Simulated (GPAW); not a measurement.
LiF (Griceite), treated twice.

```xyz
2
Lattice="0.0000 2.0140 2.0140 2.0140 0.0000 2.0140 2.0140 2.0140 0.0000" Properties=species:S:1:pos:R:3 pbc="T T T"
Li    0.0000    0.0000    0.0000
F     2.0140    2.0140    2.0140
```

The cell and positions come from the Crystallography Open Database and are kept as given unless a step says otherwise.

The first (GPAW, one-shot HSE06 on PBE, PAW, 8×8×8 mesh, static) moved the gap on the mesh from 9.07 eV to 11.31 eV.

What gap does the second give (GPAW, one-shot Hartree-Fock on PBE, PAW, 8×8×8 mesh, static)?

21.59 eV, that is +10.28 eV from the first. Without screening, exchange opens the gap far too much.

Measured cost of this study's runs, whether or not they are used above (GPAW, LiF, 2 atoms, cutoff 600 eV), all on 4 MPI ranks of AMD EPYC 9R14 (Zen 4), shared host:

| run | level | k-mesh | wall time |
| --- | --- | --- | --- |
| SCF | PBE | 10×10×10 | 4.4 s |
| hybrid levels | HSE06 on PBE | 8×8×8 | 4.3 s |
| hybrid levels | Hartree-Fock on PBE | 8×8×8 | 4.4 s |

Each time is that of one step. Some steps read the files of earlier runs, which need not all be listed here.

[Paths, hosts, dates, memory and timing lines, banners, echoed tables and standing remarks are left out of the program output.]

[Logs are printed without paths, hosts, clocks, repeated set-up lines and the standing remarks that a program may print on its own settings, such as how far it seeks lower states.]

[Runs of the session that timed out or met a known fault of the program may be left out.]

[Hosts, paths, dates, database ids (printed as entryN), source tags and the programs' standing remarks are cut or masked in the printed files.]
